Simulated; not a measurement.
# Collinear magnetic orders of GdCBr

Wanted: the moments of GdCBr and the energy of each order that was tried.

Main program and level: unnamed code; PBEsol with U = 6 eV on Gd f; plane-wave spin-polarised DFT, collinear, default PAW files, self-consistent single point.

## Step 1: The structure

It takes space group C2/m (No. 12, monoclinic). The conventional cell has a = 7.067 Å, b = 3.850 Å, c = 10.308 Å, α = 90.00°, β = 100.02°, γ = 90.00°. Gd has 5 C at 2.36 to 2.69 Å and 3 Br at 2.92 to 3.07 Å nearest. Nearest to C lie 1 C at 1.33 Å and 5 Gd at 2.36 to 2.69 Å. Nearest to Br lie 3 Gd at 2.92 to 3.07 Å. Farther neighbours and most contacts between anions are not listed.

Coordinates:

```cif
data_structure
_symmetry_space_group_name_H-M 'C2/m'
_symmetry_Int_Tables_number 12
_cell_length_a 7.0667
_cell_length_b 3.8505
_cell_length_c 10.3075
_cell_angle_alpha 90.000
_cell_angle_beta 100.017
_cell_angle_gamma 90.000
_cell_volume 276.20
loop_
_atom_site_label
_atom_site_type_symbol
_atom_site_symmetry_multiplicity
_atom_site_Wyckoff_symbol
_atom_site_fract_x
_atom_site_fract_y
_atom_site_fract_z
_atom_site_occupancy
Gd1 Gd 4 i 0.90986 0.50000 0.14525 1
C1 C 4 i 0.58769 0.50000 0.03610 1
Br1 Br 4 i 0.79970 0.00000 0.33110 1
```

## Step 2: Start 1: ferro ++

The density is converged from the given moments; the state reached depends on that start.

All moments start parallel, the simplest order.

The input, input.yaml:

```yaml
crystal:
  lattice:
    - [3.5333725399, -1.925238995, 0.0]
    - [3.5333725399, 1.925238995, 0.0]
    - [-1.7929164758, 0.0, 10.1504166583]
  atoms:
    - { symbol: Gd, position: [0.40986294, 0.40986294, 0.14524752], spin: 7.0 }
    - { symbol: Gd, position: [0.59013706, 0.59013706, 0.85475248], spin: 7.0 }
    - { symbol: C, position: [0.08769033, 0.08769033, 0.0360961] }
    - { symbol: C, position: [0.91230968, 0.91230968, 0.9639039] }
    - { symbol: Br, position: [0.79970188, 0.79970188, 0.33109909] }
    - { symbol: Br, position: [0.20029812, 0.20029812, 0.66890091] }
magnetization:
  spin_polarized: true
kpoints:
  mp_grid: { grid: [8, 8, 4] }
hamiltonian:
  xc: pbesol
  hubbard:
    sites: [{ species: Gd, l: f, u_eff: 6.0 }]
    projectors: ortho-atomic
scf:
  occupations: { method: fermi_dirac, width: 0.1 }
  lower_state_search: "off"
checkpoint:
  write: ground.run
  compress: false
  write_wavefunctions: false
  write_every: 100000
```

The run is started by

```console
dft run input.yaml --threads 4 --pin off --max-ram 8192MiB --backend cpu --events-out ev --progress --plain --runs-dir out
```

Numbers of over 12 decimals in the logs are rounded to 6 here.

What it wrote:

```text
Engine: dft, aarch64-unknown-linux-gnu
Pseudopotentials: kind: paw
Pseudopotential: Gd, paw, valence charge 18, recommended cutoff 420 eV (normal), Gd.paw
Pseudopotential: C, paw, valence charge 4, recommended cutoff 420 eV (normal), C.paw
Pseudopotential: Br, paw, valence charge 7, recommended cutoff 420 eV (normal), Br.paw
Functional definition: PBEsol
  exchange = pbesol_x
  correlation = pbesol_c
Crystal: 6 atoms, lattice volume = 138.098 Å³
Basis set: ecut = 420 eV, 2715 PW (Γ)
Bands: 44, of which v1, the nominal top of the filled ones, is band 29 counted from 1 (28 counted from 0)
Symmetry: 4 space group operations
Space group: C2/m (ITA 12), of the structure as read, at distance tolerance 5.2e-5 Å
Magnetic group: BNS 12.58 (UNI 65), of the structure as read, at distance tolerance 5.2e-5 Å
k-points: 78 of 256
Non-local potential: Gd, projectors of the file, l = 0: 3, l = 1: 2, l = 2: 2, l = 3: 3
Non-local potential: C, projectors of the file, l = 0: 2, l = 1: 2, l = 2: 1
Non-local potential: Br, projectors of the file, l = 0: 2, l = 1: 2, l = 2: 2
PAW form: soft (Blöchl's): semilocal exchange-correlation on the pseudo side does not see the compensation charge
PAW frozen core: Gd, regenerated for the run's functional, and the local potential with it (the file was generated under x = pbe(κ = 0.804, μ = 0.219515), c = pbe(β = 0.066725))
PAW frozen core: C, regenerated for the run's functional, and the local potential with it (the file was generated under x = pbe(κ = 0.804, μ = 0.219515), c = pbe(β = 0.066725))
PAW frozen core: Br, regenerated for the run's functional, and the local potential with it (the file was generated under x = pbe(κ = 0.804, μ = 0.219515), c = pbe(β = 0.066725))
PAW one-centre angular grid: Gd, 590 points (default); XC on 64 Gauss nodes
PAW one-centre angular grid: C, 110 points (default); XC on 64 Gauss nodes
PAW one-centre angular grid: Br, 110 points (default); XC on 64 Gauss nodes
Initial density: superposition of atomic densities (chi_scale 0.1, normalization cell, long waves kept whole (reshape's long-wave potential 1.66 eV rms))
Starting moments: Σ|m| = 14 μB on 2 of 6 sites
Initial wavefunctions: pseudopotential atomic-orbital guess
Functional: x = pbesol(κ = 0.804, μ = 0.123457), c = pbesol(β = 0.046)
SCF iter   1: F=—  HF=-24461.283054 eV  |F-HF|=—  |Δ(HF+E_count)|=         —  Δρ=1.98e-1 (↑1.98e-1 ↓1.42e-1)  dr2=7.32e2  dr2_m=9.11e0  M=11.955 μB ∫|m|=12.061 μB  β_m=0.30  ethr=3.10e-3  ⟨swp⟩=8.0  Hψ=34293  notcnv=0
preconditioner: auto → Kerker (q_TF=auto, 2.361 Å⁻¹)  [metal: Δε(μ)=0.001 eV  Ē_g=10.751 eV  σ=0.100 eV  W_gap=0.00  n_scr=38 (ndim 8)  ℏωp=21.7 eV  f_vac=0.067  D(μ)=26.42/eV (n_scr^D=474)]
spin=Collinear: Kerker preconditioning applied to the charge; magnetization (m = ρ↑ − ρ↓) channel mixes plain (no charge-response kernel on spin).
SCF iter   2: F=—  HF=-24444.767981 eV  |F-HF|=—  |Δ(HF+E_count)|=    1.65e1  Δρ=2.13e-1 (↑8.52e-2 ↓2.13e-1)  dr2=1.23e2  dr2_m=2.50e1  M=13.827 μB ∫|m|=14.719 μB  β_m=1.00  ethr=3.10e-3  ⟨swp⟩=7.1  Hψ=24308  notcnv=0  defer=18
SCF iter   3: F=—  HF=-24426.499181 eV  |F-HF|=—  |Δ(HF+E_count)|=    1.83e1  Δρ=5.36e-2 (↑3.06e-2 ↓5.36e-2)  dr2=4.22e1  dr2_m=1.41e0  M=13.917 μB ∫|m|=14.851 μB  β_m=1.00  ethr=3.10e-3  ⟨swp⟩=4.9  Hψ=21173  notcnv=0  defer=520
SCF iter   4: F=—  HF=-24426.853559 eV  |F-HF|=—  |Δ(HF+E_count)|=   3.54e-1  Δρ=1.85e-2 (↑1.85e-2 ↓1.77e-2)  dr2=1.68e1  dr2_m=1.43e-2  M=13.890 μB ∫|m|=14.466 μB  β_m=0.30  ethr=3.10e-3  ⟨swp⟩=4.4  Hψ=17571  notcnv=0  defer=230
SCF iter   5: F=—  HF=-24426.903718 eV  |F-HF|=—  |Δ(HF+E_count)|=   5.02e-2  Δρ=2.30e-2 (↑2.30e-2 ↓1.50e-2)  dr2=2.71e0  dr2_m=1.86e-1  M=14.198 μB ∫|m|=14.567 μB  β_m=1.00  ethr=3.10e-3  ⟨swp⟩=6.4  Hψ=19246  notcnv=0  defer=232
SCF iter   6: F=—  HF=-24427.358654 eV  |F-HF|=—  |Δ(HF+E_count)|=   4.55e-1  Δρ=1.53e-2 (↑1.53e-2 ↓1.07e-2)  dr2=8.46e-1  dr2_m=3.50e-2  M=14.255 μB ∫|m|=14.540 μB  β_m=1.00  ethr=3.10e-3  ⟨swp⟩=6.7  Hψ=17805  notcnv=0  defer=213
SCF iter   7: F=—  HF=-24427.753631 eV  |F-HF|=—  |Δ(HF+E_count)|=   3.95e-1  Δρ=7.13e-3 (↑7.13e-3 ↓5.65e-3)  dr2=6.74e-1  dr2_m=2.36e-3  M=14.226 μB ∫|m|=14.514 μB  β_m=0.30  ethr=1.46e-3  ⟨swp⟩=4.8  Hψ=17692  notcnv=0  defer=265
Mixer restart at iter 7: flushing history
spin-set hold released at iteration 7 (site moments contracting): the magnetisation degrees of freedom join the quasi-Newton model from the next iteration; the mixer history was flushed
SCF iter   8: F=—  HF=-24428.070919 eV  |F-HF|=—  |Δ(HF+E_count)|=   3.17e-1  Δρ=4.65e-3 (↑4.65e-3 ↓4.19e-3)  dr2=4.85e-1  dr2_m=4.04e-4  M=14.235 μB ∫|m|=14.513 μB  β_m=0.62  ethr=1.16e-3  ⟨swp⟩=2.0  Hψ=9601  notcnv=0  defer=256
SCF iter   9: F=—  HF=-24428.398686 eV  |F-HF|=—  |Δ(HF+E_count)|=   3.28e-1  Δρ=1.78e-3 (↑1.71e-3 ↓1.78e-3)  dr2=1.94e-1  dr2_m=1.10e-4  M=14.254 μB ∫|m|=14.508 μB  β_m=0.66  ethr=8.37e-4  ⟨swp⟩=3.9  Hψ=13843  notcnv=0  defer=259
SCF iter  10: F=—  HF=-24428.394669 eV  |F-HF|=—  |Δ(HF+E_count)|=   4.02e-3  Δρ=1.53e-3 (↑1.53e-3 ↓1.26e-3)  dr2=1.26e-1  dr2_m=1.57e-4  M=14.257 μB ∫|m|=14.506 μB  β_m=0.83  ethr=3.34e-4  ⟨swp⟩=2.0  Hψ=9768  notcnv=0  defer=273
SCF iter  11: F=—  HF=-24428.387335 eV  |F-HF|=—  |Δ(HF+E_count)|=   7.33e-3  Δρ=6.00e-4 (↑5.88e-4 ↓6.00e-4)  dr2=2.36e-2  dr2_m=8.85e-5  M=14.267 μB ∫|m|=14.509 μB  β_m=0.91  ethr=2.17e-4  ⟨swp⟩=2.9  Hψ=10193  notcnv=0  defer=299
SCF iter  12: F=—  HF=-24428.383320 eV  |F-HF|=—  |Δ(HF+E_count)|=   4.01e-3  Δρ=2.61e-4 (↑2.61e-4 ↓2.35e-4)  dr2=1.94e-3  dr2_m=6.81e-6  M=14.269 μB ∫|m|=14.508 μB  β_m=0.96  ethr=4.07e-5  ⟨swp⟩=2.0  Hψ=8980  notcnv=0  defer=308
SCF iter  13: F=—  HF=-24428.383009 eV  |F-HF|=—  |Δ(HF+E_count)|=   3.12e-4  Δρ=1.20e-4 (↑1.20e-4 ↓1.14e-4)  dr2=1.87e-4  dr2_m=9.81e-7  M=14.270 μB ∫|m|=14.507 μB  β_m=0.98  ethr=3.35e-6  ⟨swp⟩=2.1  Hψ=9448  notcnv=0  defer=307
SCF iter  14: F=—  HF=-24428.383228 eV  |F-HF|=—  |Δ(HF+E_count)|=   2.19e-4  Δρ=5.00e-5 (↑5.00e-5 ↓4.85e-5)  dr2=4.61e-5  dr2_m=2.18e-7  M=14.270 μB ∫|m|=14.507 μB  β_m=0.99  ethr=3.22e-7  ⟨swp⟩=2.1  Hψ=10144  notcnv=0  defer=307
SCF iter  15: F=—  HF=-24428.383274 eV  |F-HF|=—  |Δ(HF+E_count)|=   4.59e-5  Δρ=2.16e-5 (↑2.16e-5 ↓1.83e-5)  dr2=5.12e-6  dr2_m=1.31e-8  M=14.270 μB ∫|m|=14.507 μB  β_m=0.99  ethr=7.95e-8  ⟨swp⟩=2.0  Hψ=11291  notcnv=0  defer=311
SCF iter  16: F=—  HF=-24428.383275 eV  |F-HF|=—  |Δ(HF+E_count)|=   1.26e-6  Δρ=7.33e-6 (↑7.33e-6 ↓6.84e-6)  dr2=5.57e-7  dr2_m=1.89e-9  M=14.270 μB ∫|m|=14.507 μB  β_m=1.00  ethr=8.83e-9  ⟨swp⟩=2.1  Hψ=11194  notcnv=0  defer=311
SCF iter  17: F=-24428.383275 eV  HF=-24428.383275 eV  |F-HF|=5.38e-8  |Δ(HF+E_count)|=   3.42e-7  Δρ=3.42e-6 (↑3.42e-6 ↓2.53e-6)  dr2=6.87e-8  dr2_m=1.44e-9  M=14.270 μB ∫|m|=14.507 μB  ethr=1.72e-10  ⟨swp⟩=12.9  Hψ=44004  notcnv=0
SCF 1 converged in 17 iterations: F = -24428.383275 eV  dr2 = 6.87e-8
  greatest PAW one-centre occupation: 0.998 electrons in one spin orbital (limit 2), on the Gd atom at site 1 (counted from 0), in its partial waves of l = 0
SCF converged after 17 iterations
Magnetization: 14.2701 μB (36.1350 up, 21.8650 down)
Absolute magnetization: 14.5068 μB (∫|ρ↑−ρ↓|, with the PAW one-centre terms)
Spin contamination: 0.0407 ħ² per cell (⟨S²⟩ above its minimum at these occupations)
Per-site moments (μB) at R_I (Å): [(6.908160, 0.972497), (6.908160, 0.972497), (-0.017100, 0.548629), (-0.017100, 0.548629), (-0.022181, 1.202718), (-0.022181, 1.202718)]
Free energy (F): -24428.383275 eV
Harris-Foulkes:  -24428.383275 eV  (|F-HF|=5.38e-8)
Internal energy: -24428.333187 eV  (E = F + TS)
E sigma→0 (E₀):  -24428.358231 eV
Entropy (-TS):   -0.050088 eV (-8.348 meV/atom)
Fermi energy:    8.707410 eV
--- Per-component energies (eV) ---
  E_band       = -227.561095
  E_kinetic    = 1253.522998
  E_local      = -8023.161257  (includes V_loc(G=0)·N_el)
  E_nonlocal   = 771.407900
  E_hartree    = 3444.586434
  E_xc         = -1084.542804
  E_vxc        = -834.654170  (∫ρ·V_xc dr)
  E_hubbard    = 0.288607  (on-site DFT+U / exact-exchange correction)
  E_vhub       = -41.618039  (the Hubbard potential's part of the band-sum identity)
  E_paw        = -17285.328164  (= ΣΔE_a)
  E_vpaw       = -242.233704  (= ΣTr[D̂ρ^β])
  E_aug_tail   = 0.000014  (compensation charges beyond the density's cutoff)
  E_ewald      = -3506.655997
  E_core_change = 1.549083  (= ΣΔE_core)
  E_smearing   = -0.050088  (= −TS)
  E_closure    = -0.000000  (closes the sum)
  Σ components = -24428.383275   (vs F -24428.383275, Δ=0.00e0)
Occupation matrices written to <dir>
```

Elapsed: 33 s, on 4 threads of Arm Neoverse V2, shared host; peak memory 1.2 GiB; 2 min of CPU time.

Site moment by atom:

```tsv
atom	site moment (μB)
Gd1	6.91
Gd2	6.91
C3	-0.02
C4	-0.02
Br5	-0.02
Br6	-0.02
```

The run ends ferromagnetic, with moments up to 6.91 μB.

## Step 3: Start 2: antiferro +−

Now an order with opposed moments, at the same cutoff and smearing.

Changes to input.yaml since step 2:

```diff
@@ -7,3 +7,3 @@
     - { symbol: Gd, position: [0.40986294, 0.40986294, 0.14524752], spin: 7.0 }
-    - { symbol: Gd, position: [0.59013706, 0.59013706, 0.85475248], spin: 7.0 }
+    - { symbol: Gd, position: [0.59013706, 0.59013706, 0.85475248], spin: -7.0 }
     - { symbol: C, position: [0.08769033, 0.08769033, 0.0360961] }
```

What it wrote:

```text
[...]
Crystal: 6 atoms, lattice volume = 138.098 Å³
Basis set: ecut = 420 eV, 2715 PW (Γ)
Bands: 44, of which v1, the nominal top of the filled ones, is band 29 counted from 1 (28 counted from 0)
Symmetry: 2 space group operations
[...]
k-points: 78 of 256 (time reversal used)
[...]
Starting moments: Σ|m| = 14 μB on 2 of 6 sites
Starting magnetic order: antiferromagnet; an inversion exchanges its spin sublattices: spin-degenerate at every k-point
[...]
SCF iter   1: F=—  HF=-24461.391165 eV  |F-HF|=—  |Δ(HF+E_count)|=         —  Δρ=1.72e-1 (↑1.72e-1 ↓1.72e-1)  dr2=7.26e2  dr2_m=9.30e0  M=-0.000 μB ∫|m|=11.825 μB  β_m=0.30  ethr=3.10e-3  ⟨swp⟩=8.0  Hψ=34811  notcnv=0
[...]
SCF iter  19: F=-24428.381180 eV  HF=-24428.381180 eV  |F-HF|=3.23e-9  |Δ(HF+E_count)|=   8.39e-8  Δρ=1.18e-6 (↑1.12e-6 ↓1.18e-6)  dr2=9.61e-9  dr2_m=1.35e-10  M=-0.000 μB ∫|m|=14.442 μB  ethr=1.18e-10  ⟨swp⟩=1.0  Hψ=18009  notcnv=0
SCF 1 converged in 19 iterations: F = -24428.381180 eV  dr2 = 9.61e-9
[...]
SCF converged after 19 iterations
an eigenvalue changed by more than its tolerance at an iteration that met the thresholds in force, so the SCF went on 1 time: the last check found none over its tolerance
Magnetization: -0.0000 μB (29.0000 up, 29.0000 down)
Absolute magnetization: 14.4418 μB (∫|ρ↑−ρ↓|, with the PAW one-centre terms)
[...]
Per-site moments (μB) at R_I (Å): [(6.904580, 0.972497), (-6.904579, 0.972497), (-0.00995385, 0.548629), (0.00995382, 0.548629), (-0.022900, 1.202718), (0.022900, 1.202718)]
Free energy (F): -24428.381180 eV
[...]
Internal energy: -24428.323310 eV  (E = F + TS)
E sigma→0 (E₀):  -24428.352245 eV
Entropy (-TS):   -0.057870 eV (-9.645 meV/atom)
Fermi energy:    8.698359 eV
[...]
Occupation matrices written to <dir>
```

Run time: 58 s. Hardware: 4 threads; peak memory 1.2 GiB; 3.8 min of CPU time.

Site moment by atom:

```tsv
atom	site moment (μB)
Gd1	6.90
Gd2	-6.90
C3	-0.01
C4	0.01
Br5	-0.02
Br6	0.02
```

The run ends antiferromagnetic, with moments up to 6.90 μB, 0.349 meV an atom above the first run in free energy.

## Step 4: Order 3, typed as antiferro q=(1/2,1/2,0) +−+−

Wavevectors q are in fractions of the reciprocal vectors of the first cell as typed.

This order needs a doubled cell of 12 atoms.

input.yaml, the sections that differ from step 3:

```yaml
crystal:
  lattice:
    - [7.0667450798, -3.85047799, 0.0]
    - [7.0667450798, 0.0, 0.0]
    - [-1.7929164758, 0.0, 10.1504166583]
  atoms:
    - { symbol: Gd, position: [0.0, 0.40986294, 0.14524752], spin: 7.0 }
    - { symbol: Gd, position: [0.5, 0.40986294, 0.14524752], spin: -7.0 }
    - { symbol: Gd, position: [0.0, 0.59013706, 0.85475248], spin: 7.0 }
    - { symbol: Gd, position: [0.5, 0.59013706, 0.85475248], spin: -7.0 }
    - { symbol: C, position: [0.0, 0.08769033, 0.0360961] }
    - { symbol: C, position: [0.5, 0.08769033, 0.0360961] }
    - { symbol: C, position: [0.0, 0.91230968, 0.9639039] }
    - { symbol: C, position: [0.5, 0.91230968, 0.9639039] }
    - { symbol: Br, position: [0.0, 0.79970188, 0.33109909] }
    - { symbol: Br, position: [0.5, 0.79970188, 0.33109909] }
    - { symbol: Br, position: [0.0, 0.20029812, 0.66890091] }
    - { symbol: Br, position: [0.5, 0.20029812, 0.66890091] }
kpoints:
  mp_grid: { grid: [4, 8, 4] }
# magnetization, hamiltonian, scf, checkpoint: as in step 3
```

What it wrote:

```text
[...]
Crystal: 12 atoms, lattice volume = 276.196 Å³
Basis set: ecut = 420 eV, 5411 PW (Γ)
Bands: 87, of which v1, the nominal top of the filled ones, is band 58 counted from 1 (57 counted from 0)
Symmetry: 4 space group operations
[...]
k-points: 46 of 128
[...]
Starting moments: Σ|m| = 28 μB on 4 of 12 sites
[...]
Free energy (F): -48856.796979 eV
[...]
Internal energy: -48856.686114 eV  (E = F + TS)
E sigma→0 (E₀):  -48856.741547 eV
Entropy (-TS):   -0.110865 eV (-9.239 meV/atom)
Fermi energy:    8.671847 eV
[...]
Occupation matrices written to <dir>
[key lines of the parts left out:]
SCF converged after 18 iterations
Magnetization: 0.0000 μB (58.0000 up, 58.0000 down)
```

Run time: 39 s. Hardware: 4 threads; peak memory 2.2 GiB; 2.6 min of CPU time.

Site moment by atom:

```tsv
atom	site moment (μB)
Gd1	6.92
Gd2	-6.92
Gd3	6.92
Gd4	-6.92
C5	0.00
C6	0.00
C7	0.00
C8	0.00
Br9	0.01
Br10	-0.01
Br11	0.01
Br12	-0.01
```

The run ends antiferromagnetic, with moments up to 6.92 μB, 2.54 meV an atom below the first run in free energy.

(Part 1 of 2 ends here.)

[Logs and program files are shortened in this print: banners, set-up blocks, solver, clock and traceback lines can be left out without a mark of their own.]

[Logs are printed without paths, hosts, clocks, repeated set-up lines and the standing remarks that a program may print on its own settings, such as how far it seeks lower states.]

[Hosts, paths, dates, database ids (printed as entryN), source tags and the programs' standing remarks are cut or masked in the printed files.]

[Where a cell is said to come from a database of computed structures, the database is the Materials Project.]
